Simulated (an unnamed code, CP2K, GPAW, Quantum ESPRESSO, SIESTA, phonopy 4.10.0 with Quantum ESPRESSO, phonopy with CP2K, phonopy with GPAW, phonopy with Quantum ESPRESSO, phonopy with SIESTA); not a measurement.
## BaO (P6_3/mmc): modes at Γ in several programs

Aim: the zone-centre modes of BaO (P6_3/mmc) from the forces on displaced atoms, in more than one program.

Main program and level: Quantum ESPRESSO 7.5; DFT LDA, scalar-relativistic, plane waves, JTH PAW pseudopotentials (first level).

### 1. Starting point

It takes space group P6_3/mmc (No. 194, hexagonal). Conventional cell: a = 3.819 Å, b = 3.819 Å, c = 6.654 Å, α = 90.00°, β = 90.00°, γ = 120.00°. Ba has 6 O at 2.76 Å nearest. O has 6 Ba at 2.76 Å nearest. Farther neighbours and most contacts between anions are not listed.

### 2. A probe with smearing

A cheap run with smearing and empty bands tells whether the crystal has a gap, which sets the smearing width and the k meshes later on.

This step: DFT LDA, scalar-relativistic, plane waves, PAW; PAW set soft_1 (unnamed code).

The input, input.yaml:

```yaml
crystal:
  lattice:
    - [3.81863346, 0.0, 0.0]
    - [-1.90931673, 3.30703359, 0.0]
    - [0.0, 0.0, 6.65419919]
  atoms:
    - { symbol: Ba, position: [0.33333333, 0.66666667, 0.25] }
    - { symbol: Ba, position: [0.66666667, 0.33333333, 0.75] }
    - { symbol: O, position: [0.0, 0.0, 0.5] }
    - { symbol: O, position: [0.0, 0.0, 0.0] }
kpoints:
  mp_grid: { grid: [6, 6, 4] }
hamiltonian:
  xc: lda
  pseudopotentials: { kind: paw, paw: { folder: soft_1 }, xc_functional: pbe }
scf:
  occupations: { method: gaussian, width: 0.1 }
output:
  forces: true
  stress: true
  eigenvalues: true
```

The run is started by

```sh
dft run input.yaml --threads 4 --pin off --max-ram 9216MiB --backend cpu --events-out ev --progress --plain --runs-dir out
```

Numbers of over 12 decimals in the logs are rounded to 6 here.

The program printed:

```text
Engine: dft, aarch64-unknown-linux-gnu
Pseudopotentials: kind: paw
Pseudopotential: Ba, paw, valence charge 10, recommended cutoff 420 eV (normal), soft_1/Ba.paw
Pseudopotential: O, paw, valence charge 6, recommended cutoff 420 eV (normal), soft_1/O.paw
Functional definition: SPW92
  exchange = slater_x
  correlation = pw_c
Crystal: 4 atoms, lattice volume = 84.032 Å³
Basis set: ecut = 420 eV, 1631 PW (Γ)
Bands: 20, of which v1, the nominal top of the filled ones, is band 16 counted from 1 (15 counted from 0)
Symmetry: 24 space group operations
Space group: P63/mmc (ITA 194), of the structure as read, at distance tolerance 4.4e-5 Å
k-points: 21 of 144
Non-local potential: Ba, projectors of the file, l = 0: 3, l = 1: 2, l = 2: 2, l = 3: 2
Non-local potential: O, projectors of the file, l = 0: 2, l = 1: 2, l = 2: 1
PAW form: soft (Blöchl's): semilocal exchange-correlation on the pseudo side does not see the compensation charge
[...]
E_smearing   = -0.000000  (= −TS)
  E_closure    = 0.000000  (closes the sum)
  Σ components = -12675.341750   (vs F -12675.341750, Δ=0.00e0)
--- Forces (eV/Å), atoms counted from 1 ---
  atom   1  Ba    -0.00000000     0.00000000     0.00000000
  atom   2  Ba     0.00000000    -0.00000000    -0.00000000
  atom   3  O      0.00000000    -0.00000000     0.00000000
  atom   4  O      0.00000000     0.00000000     0.00000000
  max |Σ_I F_I| component: 5.78e-19 eV/Å
--- Stress (GPa, compression-positive) ---
       -5.996761      -0.000000      -0.000000
        0.000000      -5.996761      -0.000000
       -0.000000      -0.000000      -6.425308
  P = ⅓ Tr σ = -6.1396 GPa (-61.396 kbar)
--- Band table (eV; the first three rows and the last of 21) ---
  k-point 0: bands = [... 12 lower, 7.4049, 7.4812, 7.4812, 8.3475, 11.2918, 12.0515, 12.4897, 13.5487]
  k-point 1: bands = [... 12 lower, 7.4016, 7.4553, 7.4553, 7.9005, 11.7608, 12.1394, 12.7479, 13.7902]
  k-point 2: bands = [... 12 lower, 7.4139, 7.4139, 7.4139, 7.4139, 12.2337, 12.2337, 13.7918, 13.7918]
  k-point 20: bands = [... 12 lower, 7.5241, 7.5241, 8.2852, 8.2852, 12.8732, 12.8732, 13.6503, 13.6503]
[key lines of the parts left out:]
SCF converged after 7 iterations
Free energy (F): -12675.341750 eV
Fermi energy:    9.545017 eV
```

It took 0.65 s on 4 threads of Arm Neoverse V2, shared host; peak memory 0.34 GiB.

Numbers from this step:

```
pressure          : -6.140 GPa
gap on the k-mesh : 2.400 eV
volume per atom   : 21.01 Å³
```

A gap of 2.4 eV opens on this mesh, so the crystal is taken as an insulator; the start stands at -6.1 GPa.

### 3. Relaxing the cell, Quantum ESPRESSO LDA

A level has its own equilibrium cell, which is sought here; levels that aren't relaxed below take the first one's cell. Plane waves with JTH PAW potentials: the basis doesn't move with the atoms and converges with the cutoff.

This step: DFT LDA, scalar-relativistic, plane waves, JTH PAW pseudopotentials (Quantum ESPRESSO 7.5).

The input, relax.py:

```python
import os
import numpy as np
from ase.io import read, write
from ase.calculators.espresso import Espresso, EspressoProfile
from ase.constraints import FixSymmetry
from ase.optimize import BFGS
from ase.filters import FrechetCellFilter

def calculator(label):
    return Espresso(profile=EspressoProfile(command='mpirun -n 4 pw.x -nk 4', pseudo_dir=os.path.abspath('pseudo')), directory=label,
                    pseudopotentials={'Ba': 'Ba.upf', 'O': 'O.upf'}, kpts=(9, 9, 4),
                    input_data=dict(ecutwfc=68.0, ecutrho=340.0, occupations='smearing', smearing='gaussian', degauss=0.002, conv_thr=1e-10,
                                    mixing_beta=0.7, electron_maxstep=200, tprnfor=True, tstress=True, disk_io='none'))

atoms = read('POSCAR')
atoms.set_constraint(FixSymmetry(atoms, symprec=1e-3))
atoms.calc = calculator('relax')
opt = BFGS(FrechetCellFilter(atoms), trajectory='relax.traj')
if not opt.run(fmax=0.002, steps=80):
    raise RuntimeError('relaxation not converged')
print('cell', atoms.cell.cellpar().round(4), 'volume per atom', round(atoms.get_volume() / len(atoms), 4))
```

The input, POSCAR:

```
Ba O 
 1.0000000000000000
     3.8186334600000000    0.0000000000000000    0.0000000000000000
    -1.9093167300000000    3.3070335900000001    0.0000000000000000
     0.0000000000000000    0.0000000000000000    6.6541991899999999
 Ba  O  
   2   2
Direct
  0.3333333300000000  0.6666666700000000  0.2500000000000000
  0.6666666700000001  0.3333333300000000  0.7500000000000001
  0.0000000000000000  0.0000000000000000  0.5000000000000000
  0.0000000000000000  0.0000000000000000  0.0000000000000000
```

The run is started by

```sh
python relax.py
```

The program printed:

```text
[banners, grids, parts of the stress and lines that vanish by symmetry left out]
[clock times left out]
Step          Energy          fmax
BFGS:    0   -12641.008593        0.684628
BFGS:    1   -12641.025021        0.617426
BFGS:    2   -12641.093500        0.093644
BFGS:    3   -12641.094541        0.020722
[...]
BFGS:    7   -12641.094625        0.005891
BFGS:    8   -12641.094640        0.001135
cell [  3.7323   3.7323   6.5074  90.      90.     120.    ] volume per atom 19.6264
```

Step by step:

| step | energy less that of the first step (eV) | volume (Å³) |
| --- | --- | --- |
| 1 | 0.0000 | 84.03 |
| 2 | -0.0164 | 83.46 |
| 3 | -0.0849 | 78.08 |
| 4 | -0.0859 | 78.57 |
| 5 | -0.0859 | 78.54 |
| 6 | -0.0860 | 78.48 |
| 7 | -0.0860 | 78.46 |
| 8 | -0.0860 | 78.48 |
| 9 | -0.0860 | 78.51 |

| conventional cell, symmetrised | before | after | change |
| --- | --- | --- | --- |
| a (Å) | 3.819 | 3.732 | -2.3 % |
| b (Å) | 3.819 | 3.732 | -2.3 % |
| c (Å) | 6.654 | 6.507 | -2.2 % |
| volume (Å³/atom) | 21.01 | 19.63 | -6.6 % |

Final coordinates:

```cif
data_structure
_symmetry_space_group_name_H-M 'P 1'
_symmetry_Int_Tables_number 1
_cell_length_a 3.7323
_cell_length_b 3.7323
_cell_length_c 6.5074
_cell_angle_alpha 90.000
_cell_angle_beta 90.000
_cell_angle_gamma 120.000
_cell_volume 78.51
loop_
_atom_site_label
_atom_site_type_symbol
_atom_site_fract_x
_atom_site_fract_y
_atom_site_fract_z
_atom_site_occupancy
Ba1 Ba 0.33333 0.66667 0.25000 1
Ba2 Ba 0.66667 0.33333 0.75000 1
O3 O 0.00000 0.00000 0.50000 1
O4 O 0.00000 0.00000 0.00000 1
```

Worked out from the results:

| Property | Result |
| --- | --- |
| volume per atom | 19.63 Å³ |

The cutoff is raised for this step, since the stress converges more slowly than the forces and a low one would shrink the cell.

### 4. Forces on displaced atoms, Quantum ESPRESSO LDA (own cell)

At the zone centre all cells move alike, so single atoms of the unit cell are moved, by 0.02 Å along the few directions that symmetry leaves unlike.

The input, forces.py:

```python
import os
import numpy as np
from ase.io import read, write
from ase.calculators.espresso import Espresso, EspressoProfile
from glob import glob

def calculator(label):
    return Espresso(profile=EspressoProfile(command='mpirun -n 4 pw.x -nk 4', pseudo_dir=os.path.abspath('pseudo')), directory=label,
                    pseudopotentials={'Ba': 'Ba.upf', 'O': 'O.upf'}, kpts=(9, 9, 4),
                    input_data=dict(ecutwfc=50.0, ecutrho=250.0, occupations='smearing', smearing='gaussian', degauss=0.002, conv_thr=1e-10,
                                    mixing_beta=0.7, electron_maxstep=200, tprnfor=True, tstress=False, disk_io='none'))

forces = []
for name in sorted(glob('POSCAR-*')):
    atoms = read(name, format='vasp')
    atoms.calc = calculator(name.replace('POSCAR', 'disp'))
    forces.append(atoms.get_forces())
    print(name, 'energy', round(atoms.get_potential_energy(), 6), 'eV  largest force', round(float(abs(forces[-1]).max()), 5), 'eV/A', flush=True)
np.save('forces.npy', np.array(forces))
```

The input, POSCAR:

```
Ba O 
 1.0000000000000000
     3.7323280212141774    0.0000000000000000    0.0000000000000000
    -1.8661640106070887    3.2322908816279834    0.0000000000000000
     0.0000000000000000    0.0000000000000000    6.5074414999999979
 Ba  O  
   2   2
Direct
  0.3333333333333332  0.6666666666666665  0.2500000000000000
  0.6666666666666665  0.3333333333333333  0.7500000000000000
  0.0000000000000000  0.0000000000000000  0.5000000000000000
  0.0000000000000000  0.0000000000000000  0.0000000000000000
```

The input, displace.py:

```python
import phonopy
from phonopy.interface.calculator import read_crystal_structure, write_supercells_with_displacements

cell, info = read_crystal_structure('POSCAR', interface_mode='vasp')
ph = phonopy.Phonopy(cell, supercell_matrix=[1, 1, 1], primitive_matrix='P')
ph.generate_displacements(distance=0.02)
write_supercells_with_displacements('vasp', ph.supercell, ph.supercells_with_displacements)
ph.save('phonopy_disp.yaml')
print(len(ph.supercells_with_displacements), 'displaced supercells of', len(ph.supercell), 'atoms')
```

The run is started by

```sh
python displace.py
python forces.py
```

The program printed:

```text
POSCAR-001 energy -12641.045291 eV  largest force 0.14673 eV/A
POSCAR-002 energy -12641.045664 eV  largest force 0.10969 eV/A
```

The largest force components lie between 0.11 and 0.15 eV/Å. The forces are taken at 50 Ry, well under the cutoff of the relaxation, so they carry a larger basis error.

### 5. Force constants by phonopy, Quantum ESPRESSO LDA (own cell)

Forces over shifts give the constants, symmetry fills in the rest, and the drift of the forces is removed so that the acoustic modes vanish at Γ.

The input, phonons.py:

```python
import numpy as np
import phonopy

ph = phonopy.load('phonopy_disp.yaml', produce_fc=False, is_nac=False)
f = np.load('forces.npy')
ph.forces = f - f.mean(axis=1, keepdims=True)
ph.produce_force_constants()
ph.symmetrize_force_constants()
ph.run_qpoints([[0, 0, 0]])
print('THz', np.round(ph.qpoints.frequencies[0], 3))
ph.set_irreps([0, 0, 0], degeneracy_tolerance=0.05)
ph.show_irreps()
```

The run is started by

```sh
python phonons.py
```

The program printed:

```text
THz [ 0.     0.     0.     2.702  2.702  4.882  5.255  5.533  5.533  7.093
  7.093 13.108]

-------------------------------
  Irreducible representations
-------------------------------
q-point: [0. 0. 0.]
Point group: 6/mmm
Point group at q-point: 6/mmm

Original rotation matrices:

     1         2         3         4         5         6
 --------  --------  --------  --------  --------  --------
  1  0  0  -1  0  0   1 -1  0  -1  1  0   0 -1  0   0  1  0
  0  1  0   0 -1  0   1  0  0  -1  0  0   1 -1  0  -1  1  0
  0  0  1   0  0 -1   0  0  1   0  0 -1   0  0  1   0  0 -1

     7         8         9        10        11        12
 --------  --------  --------  --------  --------  --------
 -1  0  0   1  0  0  -1  1  0   1 -1  0   0  1  0   0 -1  0
  0 -1  0   0  1  0  -1  0  0   1  0  0  -1  1  0   1 -1  0
  0  0  1   0  0 -1   0  0  1   0  0 -1   0  0  1   0  0 -1

    13        14        15        16        17        18
 --------  --------  --------  --------  --------  --------
  0 -1  0   0  1  0  -1  0  0   1  0  0  -1  1  0   1 -1  0
 -1  0  0   1  0  0  -1  1  0   1 -1  0   0  1  0   0 -1  0
  0  0 -1   0  0  1   0  0 -1   0  0  1   0  0 -1   0  0  1

    19        20        21        22        23        24
 --------  --------  --------  --------  --------  --------
  0  1  0   0 -1  0   1  0  0  -1  0  0   1 -1  0  -1  1  0
  1  0  0  -1  0  0   1 -1  0  -1  1  0   0 -1  0   0  1  0
  0  0 -1   0  0  1   0  0 -1   0  0  1   0  0 -1   0  0  1

Transformation matrix:

 1.000  0.000  0.000
 0.000  1.000  0.000
 0.000  0.000  1.000

Rotation matrices after transformation matrix:

     E         i        C6        S3        C3        S6
 --------  --------  --------  --------  --------  --------
  1  0  0  -1  0  0   1 -1  0  -1  1  0   0 -1  0   0  1  0
  0  1  0   0 -1  0   1  0  0  -1  0  0   1 -1  0  -1  1  0
  0  0  1   0  0 -1   0  0  1   0  0 -1   0  0  1   0  0 -1

    C2        sgh       C3        S6        C6        S3
 --------  --------  --------  --------  --------  --------
 -1  0  0   1  0  0  -1  1  0   1 -1  0   0  1  0   0 -1  0
  0 -1  0   0  1  0  -1  0  0   1  0  0  -1  1  0   1 -1  0
  0  0  1   0  0 -1   0  0  1   0  0 -1   0  0  1   0  0 -1

   C2''       sgv       C2'       sgd      C2''       sgv
 --------  --------  --------  --------  --------  --------
  0 -1  0   0  1  0  -1  0  0   1  0  0  -1  1  0   1 -1  0
 -1  0  0   1  0  0  -1  1  0   1 -1  0   0  1  0   0 -1  0
  0  0 -1   0  0  1   0  0 -1   0  0  1   0  0 -1   0  0  1

    C2'       sgd      C2''       sgv       C2'       sgd
 --------  --------  --------  --------  --------  --------
  0  1  0   0 -1  0   1  0  0  -1  0  0   1 -1  0  -1  1  0
  1  0  0  -1  0  0   1 -1  0  -1  1  0   0 -1  0   0  1  0
  0  0 -1   0  0  1   0  0 -1   0  0  1   0  0 -1   0  0  1

Character table:

  1 (  -0.000): Not found. Try adjusting tolerance value in IRREPS.
    ( 3,   0.0) ( 3, 180.0) ( 2,   0.0) ( 2, 180.0) ( 0,   0.0) ( 0,   0.0)
    ( 1, 180.0) ( 1,   0.0) ( 0,   0.0) ( 0,   0.0) ( 2,   0.0) ( 2, 180.0)
    ( 1, 180.0) ( 1,   0.0) ( 1, 180.0) ( 1,   0.0) ( 1, 180.0) ( 1,   0.0)
    ( 1, 180.0) ( 1,   0.0) ( 1, 180.0) ( 1,   0.0) ( 1, 180.0) ( 1,   0.0)

  4 (   2.702): E2g
    ( 2,   0.0) ( 2,   0.0) ( 1, 180.0) ( 1, 180.0) ( 1, 180.0) ( 1, 180.0)
    ( 2,   0.0) ( 2,   0.0) ( 1, 180.0) ( 1, 180.0) ( 1, 180.0) ( 1, 180.0)
    ( 0,   0.0) ( 0,   0.0) ( 0,   0.0) ( 0,   0.0) ( 0,   0.0) ( 0,   0.0)
    ( 0,   0.0) ( 0,   0.0) ( 0,   0.0) ( 0,   0.0) ( 0,   0.0) ( 0,   0.0)

  6 (   4.882): A2u
    ( 1,   0.0) ( 1, 180.0) ( 1,   0.0) ( 1, 180.0) ( 1,   0.0) ( 1, 180.0)
    ( 1,   0.0) ( 1, 180.0) ( 1,   0.0) ( 1, 180.0) ( 1,   0.0) ( 1, 180.0)
    ( 1, 180.0) ( 1,   0.0) ( 1, 180.0) ( 1,   0.0) ( 1, 180.0) ( 1,   0.0)
    ( 1, 180.0) ( 1,   0.0) ( 1, 180.0) ( 1,   0.0) ( 1, 180.0) ( 1,   0.0)

  7 (   5.255): B1g
    ( 1,   0.0) ( 1,   0.0) ( 1, 180.0) ( 1, 180.0) ( 1,   0.0) ( 1,   0.0)
    ( 1, 180.0) ( 1, 180.0) ( 1,   0.0) ( 1,   0.0) ( 1, 180.0) ( 1, 180.0)
    ( 1, 180.0) ( 1, 180.0) ( 1,   0.0) ( 1,   0.0) ( 1, 180.0) ( 1, 180.0)
    ( 1,   0.0) ( 1,   0.0) ( 1, 180.0) ( 1, 180.0) ( 1,   0.0) ( 1,   0.0)

  8 (   5.533): E2u
[...]
10 (   7.093): E1u
    ( 2,   0.0) ( 2, 180.0) ( 1,   0.0) ( 1, 180.0) ( 1, 180.0) ( 1,   0.0)
    ( 2, 180.0) ( 2,   0.0) ( 1, 180.0) ( 1,   0.0) ( 1,   0.0) ( 1, 180.0)
    ( 0,   0.0) ( 0,   0.0) ( 0,   0.0) ( 0,   0.0) ( 0,   0.0) ( 0,   0.0)
    ( 0,   0.0) ( 0,   0.0) ( 0,   0.0) ( 0,   0.0) ( 0,   0.0) ( 0,   0.0)

 12 (  13.108): B2u
    ( 1,   0.0) ( 1, 180.0) ( 1, 180.0) ( 1,   0.0) ( 1,   0.0) ( 1, 180.0)
    ( 1, 180.0) ( 1,   0.0) ( 1,   0.0) ( 1, 180.0) ( 1, 180.0) ( 1,   0.0)
    ( 1,   0.0) ( 1, 180.0) ( 1, 180.0) ( 1,   0.0) ( 1,   0.0) ( 1, 180.0)
    ( 1, 180.0) ( 1,   0.0) ( 1,   0.0) ( 1, 180.0) ( 1, 180.0) ( 1,   0.0)
```

Numbers from this step:

| Quantity | Value |
| --- | --- |
| highest optical zone-centre mode (no LO-TO term) | 437.2 cm⁻¹ |
| lowest optical zone-centre mode | 90.13 cm⁻¹ |

No LO-TO term; unit eigenvectors of the mass-weighted matrix. The modes at Γ (shares of kinetic energy by element, %):

| mode | frequency (cm⁻¹) | Ba % | O % |
| --- | --- | --- | --- |
| 1 | 0.0 | 90 | 10 |
| 2 | 0.0 | 90 | 10 |
| 3 | 0.0 | 90 | 10 |
| 4 | 90.1 | 100 | 0 |
| 5 | 90.1 | 100 | 0 |
| 6 | 162.9 | 10 | 90 |
| 7 | 175.3 | 100 | 0 |
| 8 | 184.6 | 0 | 100 |
| 9 | 184.6 | 0 | 100 |
| 10 | 236.6 | 10 | 90 |
| 11 | 236.6 | 10 | 90 |
| 12 | 437.2 | 0 | 100 |

Displacements in mode 5 (90.1 cm⁻¹), the largest set to 1:
```
Ba1  1.00 -0.01  0.00
Ba2 -1.00  0.01  0.00
O3   0.00  0.00  0.00
O4   0.00  0.00  0.00
```

Displacements in mode 9 (184.6 cm⁻¹), the largest set to 1:
```
Ba1  0.00  0.00  0.00
Ba2  0.00  0.00  0.00
O3   1.00  0.17  0.00
O4  -1.00 -0.17  0.00
```

The lowest optical mode at Γ lies at 90 cm⁻¹.

### 6. The level's own cell, GPAW LDA

A level has its own equilibrium cell, which is sought here; levels that aren't relaxed below take the first one's cell. Plane waves don't move with the atoms and converge with the cutoff; the PAW setups add fixed atomic parts.

This step: DFT LDA, scalar-relativistic, plane waves, GPAW PAW setups (GPAW 26.7.0).

The input, relax.py:

```python
import os
import numpy as np
from ase.io import read, write
from gpaw import GPAW, PW, FermiDirac
from ase.constraints import FixSymmetry
from ase.optimize import BFGS
from ase.filters import FrechetCellFilter

def calculator(label):
    return GPAW(mode=PW(850), xc='LDA', kpts={'size': (9, 9, 4), 'gamma': True}, occupations=FermiDirac(0.01),
                convergence={'forces': 1e-4, 'density': 1e-7}, maxiter=200, txt=label + '.txt')

atoms = read('POSCAR')
atoms.set_constraint(FixSymmetry(atoms, symprec=1e-3))
atoms.calc = calculator('relax')
opt = BFGS(FrechetCellFilter(atoms), trajectory='relax.traj')
if not opt.run(fmax=0.002, steps=80):
    raise RuntimeError('relaxation not converged')
print('cell', atoms.cell.cellpar().round(4), 'volume per atom', round(atoms.get_volume() / len(atoms), 4))
```

POSCAR is that of step 4.

The run is started by

```sh
mpirun -n 4 gpaw python relax.py
```

The program printed:

```text
[clock times left out]
Step          Energy          fmax
BFGS:    0      -26.741051        0.020414
BFGS:    1      -26.741062        0.018297
BFGS:    2      -26.741104        0.001739
cell [  3.7298   3.7298   6.5032  90.      90.     120.    ] volume per atom 19.5872
cell [  3.7298   3.7298   6.5032  90.      90.     120.    ] volume per atom 19.5872
cell [  3.7298   3.7298   6.5032  90.      90.     120.    ] volume per atom 19.5872
cell [  3.7298   3.7298   6.5032  90.      90.     120.    ] volume per atom 19.5872
```

Little changed from the start: no atom moved by 0.005 Å and no cell edge by 0.1 %.

Worked out from the results:

```
volume per atom : 19.59 Å³
```

Its volume is 0.2 % below that of the first level. The cutoff is raised for this step, since the stress converges more slowly than the forces and a low one would shrink the cell.

### 7. Forces on displaced atoms, GPAW LDA (own cell)

The input, forces.py:

```python
import os
import numpy as np
from ase.io import read, write
from gpaw import GPAW, PW, FermiDirac
from glob import glob
from ase.parallel import parprint, world

def calculator(label):
    return GPAW(mode=PW(650), xc='LDA', kpts={'size': (9, 9, 4), 'gamma': True}, occupations=FermiDirac(0.01),
                convergence={'forces': 1e-4, 'density': 1e-7}, maxiter=200, txt=label + '.txt')

forces = []
for name in sorted(glob('POSCAR-*')):
    atoms = read(name, format='vasp')
    atoms.calc = calculator(name.replace('POSCAR', 'disp'))
    forces.append(atoms.get_forces())
    parprint(name, 'energy', round(atoms.get_potential_energy(), 6), 'eV  largest force', round(float(abs(forces[-1]).max()), 5), 'eV/A', flush=True)
if world.rank == 0:
    np.save('forces.npy', np.array(forces))
```

The input, POSCAR:

```
Ba O 
 1.0000000000000000
     3.7298049031409719    0.0000000000000000    0.0000000000000000
    -1.8649024765704858    3.2301057828460826    0.0000000000000000
     0.0000000000000000    0.0000000000000000    6.5032397999999993
 Ba  O  
   2   2
Direct
  0.3333333333333333  0.6666666666666666  0.2500000000000000
  0.6666666666666666  0.3333333333333333  0.7500000000000000
  0.0000000000000000  0.0000000000000000  0.4999999999999999
  0.0000000000000000  0.0000000000000000  0.0000000000000000
```

displace.py is that of step 4.

The run is started by

```sh
python displace.py
mpirun -n 4 gpaw python forces.py
```

The program printed:

```text
POSCAR-001 energy -26.667066 eV  largest force 0.14587 eV/A
POSCAR-002 energy -26.667441 eV  largest force 0.10866 eV/A
```

Worked out from the results:

| Quantity | Value |
| --- | --- |
| net force left over, by displaced cell | 0, 1.70e-4 eV/Å |

The largest force components lie between 0.11 and 0.15 eV/Å. The forces are taken at 650 eV, well under the cutoff of the relaxation, so they carry a larger basis error.

(Continued in part 2 of 3.)

[Host names and launcher messages were left out of these logs when they were recorded.]

[Logs are printed without paths, hosts, clocks, repeated set-up lines and the standing remarks that a program may print on its own settings, such as how far it seeks lower states.]

[Hosts, paths, dates, database ids (printed as entryN), source tags and the programs' standing remarks are cut or masked in the printed files.]
